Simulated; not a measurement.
# Bands by layer and vacuum level of monolayer Hf3Te2, part 3 of 4

How far below the vacuum do the levels of monolayer Hf3Te2 lie, and where along the normal do they sit?

DFT, PBEsol, plane-wave PAW, default files, scalar-relativistic (the session's first sound run).

So far, work function, upper face (eV): step 3 (relaxing the atoms) 4.06.

## 4. Layer-resolved bands, DOS and potential (continued)

Share of each shell in the spectrum's area (%), by photon energy:

| shell | 21.2 eV | 150 eV | 1486.7 eV | 2150 eV | 9251.7 eV |
| --- | --- | --- | --- | --- | --- |
| Te 5s | 0.0 | 1.1 | 1.3 | 2.1 | 17.1 |
| Te 5p | 37.6 | 0.7 | 2.1 | 3.4 | 13.3 |
| Hf 6s | 0.0 | 0.1 | 0.2 | 0.3 | 3.2 |
| Hf 5p | 0.0 | 0.3 | 2.0 | 3.6 | 25.1 |
| Hf 5d | 62.1 | 0.6 | 3.2 | 5.0 | 10.6 |
| Hf 4f | 0.0 | 97.3 | 91.2 | 85.5 | 30.5 |

The window's lower edge cuts through Hf 5p, so the shares at energies that reach it are artefacts of the cut.

Cross sections used, in Mb an electron:

| shell | 21.2 eV | 150 eV | 1486.7 eV | 2150 eV | 9251.7 eV |
| --- | --- | --- | --- | --- | --- |
| Te 5s | 0.034 | 0.027 | 8.4e-4 | 4.3e-4 | 2.5e-5 |
| Te 5p | 1.4 | 0.013 | 6.2e-4 | 3.1e-4 | 9.8e-6 |
| Hf 6s | 0.019 | 0.0051 | 2.0e-4 | 1.1e-4 | 7.6e-6 |
| Hf 5p | - | 0.038 | 0.0023 | 0.0013 | 6.4e-5 |
| Hf 5d | 4.4 | 0.0071 | 1.0e-3 | 4.6e-4 | 7.9e-6 |
| Hf 4f | - | 0.50 | 0.0073 | 0.0021 | 6.5e-6 |

Regions along c: top from 11.6 to 17.6 Å, middle from 9.5 to 11.6 Å.

States with weight above 0.08 nearest the zero at M of the zone, within the window kept, -6.1 to 2.6 eV (levels that the program groups as degenerate share a row):

| E (eV) | weight, total | weight, top | weight, middle |
| --- | --- | --- | --- |
| -4.69 | 2.00 | 0.99 | 0.03 |
| -4.69 | 2.00 | 0.99 | 0.02 |
| -3.71 | 1.00 | 0.44 | 0.11 |
| -2.80 | 1.00 | 0.48 | 0.04 |
| -2.37 | 1.00 | 0.13 | 0.74 |
| -0.66 | 2.00 | 0.41 | 1.18 |
| -0.12 | 2.00 | 0.40 | 1.19 |
| 0.97 | 1.00 | 0.46 | 0.08 |
| 2.02 | 1.00 | 0.38 | 0.24 |

States with weight above 0.08 nearest the zero at Γ of the zone, within the window kept, -6.1 to 2.6 eV (levels that the program groups as degenerate share a row):

| E (eV) | weight, total | weight, top | weight, middle |
| --- | --- | --- | --- |
| -2.36 | 1.00 | 0.29 | 0.41 |
| -1.43 | 2.00 | 0.96 | 0.07 |
| -1.38 | 2.00 | 0.98 | 0.04 |
| -1.06 | 1.00 | 0.46 | 0.08 |
| 1.24 | 1.00 | 0.30 | 0.40 |
| 1.30 | 2.00 | 0.38 | 1.25 |
| 1.61 | 1.00 | 0.41 | 0.16 |
| 2.13 | 1.00 | 0.23 | 0.55 |
| 2.27 | 1.00 | 0.43 | 0.11 |
| 2.43 | 1.00 | 0.47 | 0.07 |

States with weight above 0.08 nearest the zero at X of the zone, within the window kept, -6.1 to 2.6 eV (levels that the program groups as degenerate share a row):

| E (eV) | weight, total | weight, top | weight, middle |
| --- | --- | --- | --- |
| -2.29 | 1.00 | 0.44 | 0.12 |
| -2.13 | 1.00 | 0.25 | 0.50 |
| -1.82 | 1.00 | 0.48 | 0.03 |
| -1.33 | 1.00 | 0.35 | 0.29 |
| -0.82 | 1.00 | 0.27 | 0.47 |
| -0.19 | 1.00 | 0.30 | 0.40 |
| -0.07 | 1.00 | 0.17 | 0.65 |
| 1.46 | 1.00 | 0.37 | 0.26 |
| 2.23 | 1.00 | 0.30 | 0.40 |
| 2.36 | 1.00 | 0.29 | 0.42 |

The largest force component on a free atom is 0.139 eV/Å. The relaxation held a dispersion term that this run leaves out, so the two needn't agree; the term doesn't enter the levels. The work function differs by 0.04 eV from that of the relaxation's coarser mesh, a measure of the mesh error. At the Fermi level the DOS is 2.18 states/eV a cell, and on the broadened curves Hf 5d holds 87 % of the total there.

## 5. With spin–orbit coupling

This step: DFT, PBEsol, plane-wave PAW, default files, with spin-orbit coupling.

Spin–orbit coupling splits and shifts levels of heavy atoms, so the bands are solved again with spinors.

File input.yaml:

```yaml
crystal:
  lattice:
    - [3.6259211392, 0.0, 0.0]
    - [0.0, 3.6259211392, 0.0]
    - [0.0, 0.0, 21.0823554049]
  atoms:
    - { symbol: Te, position: [0.0, 0.0, 0.642860335] }
    - { symbol: Hf, position: [0.5, 0.5, 0.5800903855] }
    - { symbol: Hf, position: [0.0, 0.0, 0.5] }
    - { symbol: Hf, position: [0.5, 0.5, 0.4199096145] }
    - { symbol: Te, position: [0.0, 0.0, 0.357139665] }
kpoints:
  mp_grid: { grid: [10, 10, 1] }
  band_path:
    path: [[0.5, 0.5, 0.0], [0.0, 0.0, 0.0], [0.5, 0.0, 0.0], [0.5, 0.5, 0.0]]
    npoints: 20
scf:
  occupations: { method: fermi_dirac, width: 0.05 }
  n_extra_bands: 16
hamiltonian:
  xc: pbesol
  pseudopotentials: { kind: paw_fr }
output:
  forces: true
  write_potential: true
  volumetric_format: []
  fatbands: true
magnetization:
  noncollinear: true
  spin_orbit: true
```

Command:

```console
$ dft run input.yaml --threads 4 --pin off --max-ram 8192MiB --backend cpu --events-out ev --progress --plain --runs-dir out
```

Numbers of over 12 decimals in the logs are rounded to 6 here.

What it wrote:

```text
[...]
non-collinear run that drives no moment, with spin-orbit: no starting moment large enough to seed its density (crystal.atoms[].spin), no starting occupations that ask for one, no magnetisation constraint and no magnetic field, so the semilocal B_xc is pinned to zero
Crystal: 5 atoms, lattice volume = 277.176 Å³
Basis set: ecut = 420 eV, 5383 PW (Γ), exchange–correlation on 50×50×288 points (8 copies of the dense FFT grid, shifted against one another)
Bands: 126, of which v1, the nominal top of the filled ones, is band 110 counted from 1 (109 counted from 0)
Symmetry: 16 space group operations + 16 with time reversal
[...]
k-points: 21 of 100
Projection manifold: j_resolved (fully-relativistic pseudo-atomic orbitals)
[...]
SCF iter   1: F=—  HF=-60662.333590 eV  |F-HF|=—  |Δ(HF+E_count)|=         —  Δρ=2.47e-2  dr2=1.77e1  dr2_m=0.00e0 (ungated)  ethr=3.10e-3  |M|=0.00e0 ∫|m|=0.00e0 μB  |m|>n=0.0e0 m-floor=0.0e0 τ_xc=0.0e0  β_m=1.00  ⟨swp⟩=7.9  Hψ=6599  notcnv=0  defer=14
[...]
spin=Noncollinear: LDOS preconditioning applied to the charge; magnetization (m_x, m_y, m_z) channels mix plain (no charge-response kernel on spin).
SCF iter   2: F=—  HF=-60660.847082 eV  |F-HF|=—  |Δ(HF+E_count)|=    1.49e0  Δρ=1.94e-2  dr2=5.15e0  dr2_m=0.00e0 (ungated)  ethr=3.10e-3  |M|=0.00e0 ∫|m|=0.00e0 μB  |m|>n=0.0e0 m-floor=0.0e0 τ_xc=0.0e0  β_m=0.82  ⟨swp⟩=5.3  Hψ=3120  notcnv=0  defer=158
[...]
SCF iter   9: F=-60660.062368 eV  HF=-60660.062368 eV  |F-HF|=2.94e-7  |Δ(HF+E_count)|=   3.68e-7  Δρ=6.97e-6  dr2=7.27e-8  dr2_m=0.00e0 (ungated)  ethr=9.09e-11  |M|=0.00e0 ∫|m|=0.00e0 μB  |m|>n=0.0e0 m-floor=0.0e0 τ_xc=0.0e0  ⟨swp⟩=19.9  Hψ=14123  notcnv=0
SCF 1 converged in 9 iterations: F = -60660.062368 eV  dr2 = 7.27e-8
[...]
SCF converged after 9 iterations
Magnetization: |M| = 0.0000 μB,  M = (+0.0000, +0.0000, +0.0000) μB
Absolute magnetization: 0.0000 μB (∫|m|)
  site 0: m = (+0.0000, +0.0000, +0.0000) μB, |m| = 0.0000 μB  (R = 1.19 Å)
  site 1: m = (+0.0000, +0.0000, +0.0000) μB, |m| = 0.0000 μB  (R = 1.19 Å)
  site 2: m = (+0.0000, +0.0000, +0.0000) μB, |m| = 0.0000 μB  (R = 1.24 Å)
  site 3: m = (+0.0000, +0.0000, +0.0000) μB, |m| = 0.0000 μB  (R = 1.19 Å)
  site 4: m = (+0.0000, +0.0000, +0.0000) μB, |m| = 0.0000 μB  (R = 1.19 Å)
Free energy (F): -60660.062368 eV
[...]
Internal energy: -60660.045148 eV  (E = F + TS)
E sigma→0 (E₀):  -60660.053758 eV
Entropy (-TS):   -0.017220 eV (-3.444 meV/atom)
Fermi energy:    4.824845 eV
[...]
--- Forces (eV/Å), atoms counted from 1 ---
  atom   1  Te     0.00000000     0.00000000     0.12910815
  atom   2  Hf     0.00000000     0.00000000    -0.09321764
  atom   3  Hf     0.00000000    -0.00000000     0.00000000
  atom   4  Hf     0.00000000     0.00000000     0.09321764
  atom   5  Te     0.00000000     0.00000000    -0.12910815
  max |Σ_I F_I| component: 2.78e-17 eV/Å
--- Band table (eV; the first three rows and the last of 21) ---
  k-point 0: bands = [... 106 lower, 3.7936, 3.7936, 5.9848, 5.9848, 5.9856, 5.9856, 6.3379, 6.3379, ... 12 higher]
  k-point 1: bands = [... 106 lower, 4.2825, 4.2825, 5.7542, 5.7542, 5.9877, 5.9877, 6.1578, 6.1578, ... 12 higher]
  k-point 2: bands = [... 106 lower, 4.5840, 4.5840, 5.5314, 5.5314, 5.6464, 5.6464, 5.9655, 5.9655, ... 12 higher]
  k-point 20: bands = [... 106 lower, 4.2518, 4.2518, 4.5936, 4.5936, 4.7473, 4.7473, 5.7998, 5.7998, ... 12 higher]
```

The job ended after 84 s (4 threads of AMD EPYC 9B45 (Zen 5), shared host; peak memory 3.2 GiB).

This step gave:

```yaml
free_energy: -60660.0624 eV
energy_at_zero_smearing: -60660.0538 eV
fermi_energy: 4.825 eV
work_function_upper_face: 4.002 eV
work_function_lower_face: 4.002 eV
```

The electronic bands at the labelled points (eV, zero at the Fermi level; # counts the bands kept):

| point | #15 | #16 | #17 | #18 | #19 | #20 | #21 | #22 |
| --- | --- | --- | --- | --- | --- | --- | --- | --- |
| M | -0.57 | -0.57 | -0.23 | -0.23 | -0.08 | -0.08 | 0.97 | 0.97 |
| halfway | -0.53 | -0.53 | -0.36 | -0.36 | 0.16 | 0.16 | 1.23 | 1.23 |
| Γ | -1.03 | -1.03 | 1.16 | 1.16 | 1.16 | 1.16 | 1.51 | 1.51 |
| halfway | -0.27 | -0.27 | 0.52 | 0.52 | 0.86 | 0.86 | 0.95 | 0.95 |
| X | -0.85 | -0.85 | -0.20 | -0.20 | -0.06 | -0.06 | 1.45 | 1.45 |
| halfway | -1.13 | -1.13 | -0.57 | -0.57 | -0.17 | -0.17 | 0.93 | 0.93 |
| M | -0.57 | -0.57 | -0.23 | -0.23 | -0.08 | -0.08 | 0.97 | 0.97 |

Side by side:

| quantity | this run | base run | difference |
| --- | --- | --- | --- |
| work function, upper face (eV) | 4.002 | 4.0223 | -0.0203 |
| work function, lower face (eV) | 4.002 | 4.0223 | -0.0203 |

Of the bands kept, 4 cross the Fermi level on this path (spinor bands, one electron each).

## 6. Density and potential on the grid

This step: DFT, PBEsol, plane-wave PAW, default files, scalar-relativistic.

The density, the localisation function and the potential are written on the grid, to look at the bonding.

File input.yaml:

```yaml
crystal:
  lattice:
    - [3.6259211392, 0.0, 0.0]
    - [0.0, 3.6259211392, 0.0]
    - [0.0, 0.0, 21.0823554049]
  atoms:
    - { symbol: Te, position: [0.0, 0.0, 0.642860335] }
    - { symbol: Hf, position: [0.5, 0.5, 0.5800903855] }
    - { symbol: Hf, position: [0.0, 0.0, 0.5] }
    - { symbol: Hf, position: [0.5, 0.5, 0.4199096145] }
    - { symbol: Te, position: [0.0, 0.0, 0.357139665] }
kpoints:
  mp_grid: { grid: [10, 10, 1] }
scf:
  occupations: { method: fermi_dirac, width: 0.05 }
  n_extra_bands: 8
hamiltonian:
  xc: pbesol
  pseudopotentials: { kind: paw }
output:
  forces: true
  write_density: true
  write_potential: true
  elf: true
  volumetric_format: npy
```

What it wrote:

```text
[...]
Crystal: 5 atoms, lattice volume = 277.176 Å³
Basis set: ecut = 420 eV, 5383 PW (Γ), exchange–correlation on 50×50×288 points (8 copies of the dense FFT grid, shifted against one another)
Bands: 63, of which v1, the nominal top of the filled ones, is band 55 counted from 1 (54 counted from 0)
Symmetry: 16 space group operations
[...]
k-points: 21 of 100
[...]
SCF iter   1: F=—  HF=-60600.113321 eV  |F-HF|=—  |Δ(HF+E_count)|=         —  Δρ=3.62e-3  dr2=1.48e-1  ethr=1.77e-3  ⟨swp⟩=7.6  Hψ=5089  notcnv=0  defer=1
[...]
SCF iter   8: F=-60600.095112 eV  HF=-60600.095112 eV  |F-HF|=4.60e-8  |Δ(HF+E_count)|=   1.87e-7  Δρ=3.19e-6  dr2=2.04e-8  ethr=9.09e-11  ⟨swp⟩=17.1  Hψ=11386  notcnv=0
SCF 1 converged in 8 iterations: F = -60600.095112 eV  dr2 = 2.04e-8
[...]
SCF converged after 8 iterations
Free energy (F): -60600.095112 eV
[...]
Internal energy: -60600.077896 eV  (E = F + TS)
E sigma→0 (E₀):  -60600.086504 eV
Entropy (-TS):   -0.017215 eV (-3.443 meV/atom)
Fermi energy:    4.812682 eV
[...]
--- Forces (eV/Å), atoms counted from 1 ---
  atom   1  Te    -0.00000000     0.00000000     0.13900325
  atom   2  Hf     0.00000000     0.00000000    -0.07846839
  atom   3  Hf     0.00000000     0.00000000     0.00000000
  atom   4  Hf     0.00000000     0.00000000     0.07846839
  atom   5  Te    -0.00000000     0.00000000    -0.13900325
  max |Σ_I F_I| component: 4.73e-29 eV/Å
--- Band table (eV; the first three rows and the last of 21) ---
  k-point 0: bands = [... 51 lower, 3.4378, 3.4378, 3.7549, 6.0541, 6.1166, 6.1166, 6.4242, 6.9424, ... 4 higher]
  k-point 1: bands = [... 51 lower, 3.3282, 3.3817, 4.2439, 5.7954, 5.9967, 6.1556, 6.2085, 7.0213, ... 4 higher]
  k-point 2: bands = [... 51 lower, 3.1967, 3.4820, 4.5679, 5.5861, 5.6052, 5.9617, 6.1811, 6.6407, ... 4 higher]
  k-point 20: bands = [... 51 lower, 2.4446, 4.1534, 4.1534, 4.6935, 4.6935, 5.7863, 6.8317, 8.1863, ... 4 higher]
```

The job ended after 2.3 s (4 threads; peak memory 0.93 GiB).

Numbers from this step:

```
free energy               : -60600.0951 eV
energy at zero smearing   : -60600.0865 eV
Fermi energy              : 4.813 eV
work function, upper face : 4.022 eV
work function, lower face : 4.022 eV
```

Valence density in the ca plane at fractional y = 0.000, with atoms of Te and Hf within 0.2 Å of it. It is the smooth field of the valence electrons, not physical close to the nuclei.

Values in e/Å³, 5 rows by 16 columns, each cell a mean:
```
 0  0  0  0  0  0  1  6  1  1 11  2  1  6  1  0
 0  0  0  0  0  0  0  0  0  0  0  0  0  0  0  0
 0  0  0  0  0  0  0  0  0  0  0  0  0  0  0  0
 0  0  0  0  0  0  0  1  0  0  1  0  0  1  0  0
 0  0  0  0  0  0  1  9  1  1 17  2  1  9  1  0
```
Columns run along c (16.0 Å, from fractional 0.01 to 0.77 of the cell), rows up along a (3.6 Å). Atoms in or near the plane, at fractional coordinates: Te at (0.64, 0.00), Hf at (0.50, 0.00), Te at (0.36, 0.00).

Electrostatic potential energy in the ca plane at fractional y = 0.000, with atoms of Te and Hf within 0.2 Å of it. With pseudopotentials it is smooth inside the atoms' cores, unlike the true potential.

Ten even steps from '0' (-26 eV) to '9' (12 eV), each cell a mean:
```
99999999999999998738995477300003674499836899
99999999999999998853543687620025786345357899
99999999999999999886556888875567888755678999
99999999999999999988888888888888888888889999
99999999999999999988888888888888888888889999
99999999999999999887777888887788888877788999
99999999999999998874335788753357887533468899
99999999999999998745874577510004775378547899
99999999999999998639996376300002674599946899
```
Columns run along c (16.0 Å, from fractional 0.01 to 0.77 of the cell; values clipped at the 3rd and 97th percentile), rows up along a (3.6 Å). Atoms in or near the plane, at fractional coordinates: Te at (0.64, 0.00), Hf at (0.50, 0.00), Te at (0.36, 0.00).

ELF in the ca plane at fractional y = 0.000, with atoms of Te and Hf within 0.2 Å of it. It is the smooth field of the valence electrons, not physical close to the nuclei.

Ten even steps from '0' (0.00) to '9' (0.83), each cell a mean:
```
00000000000001369862003561389993155300268974
00000000000000257875445663257752356544578852
00000000000000024677666655322223556666776420
00000000000000001234444456753357754444432100
00000000000000000012233347865568753333211000
00000000000000012456665556532235655566654210
00000000000000136886556664224432456655678641
00000000000001368974224662279972256421478863
00000000000001479861002551399994155300168974
```
Columns run along c (16.0 Å, from fractional 0.01 to 0.77 of the cell), rows up along a (3.6 Å). Atoms in or near the plane, at fractional coordinates: Te at (0.64, 0.00), Hf at (0.50, 0.00), Te at (0.36, 0.00).

(Part 3 of 4 ends here.)

[Logs are printed without paths, hosts, clocks, repeated set-up lines and the standing remarks that a program may print on its own settings, such as how far it seeks lower states.]

[Hosts, paths, dates, database ids (printed as entryN), source tags and the programs' standing remarks are cut or masked in the printed files.]

[Maps of the electrostatic potential energy from the program leave out the sawtooth potential of an applied field or a dipole correction, so their vacuum need not be flat; work functions include it.]
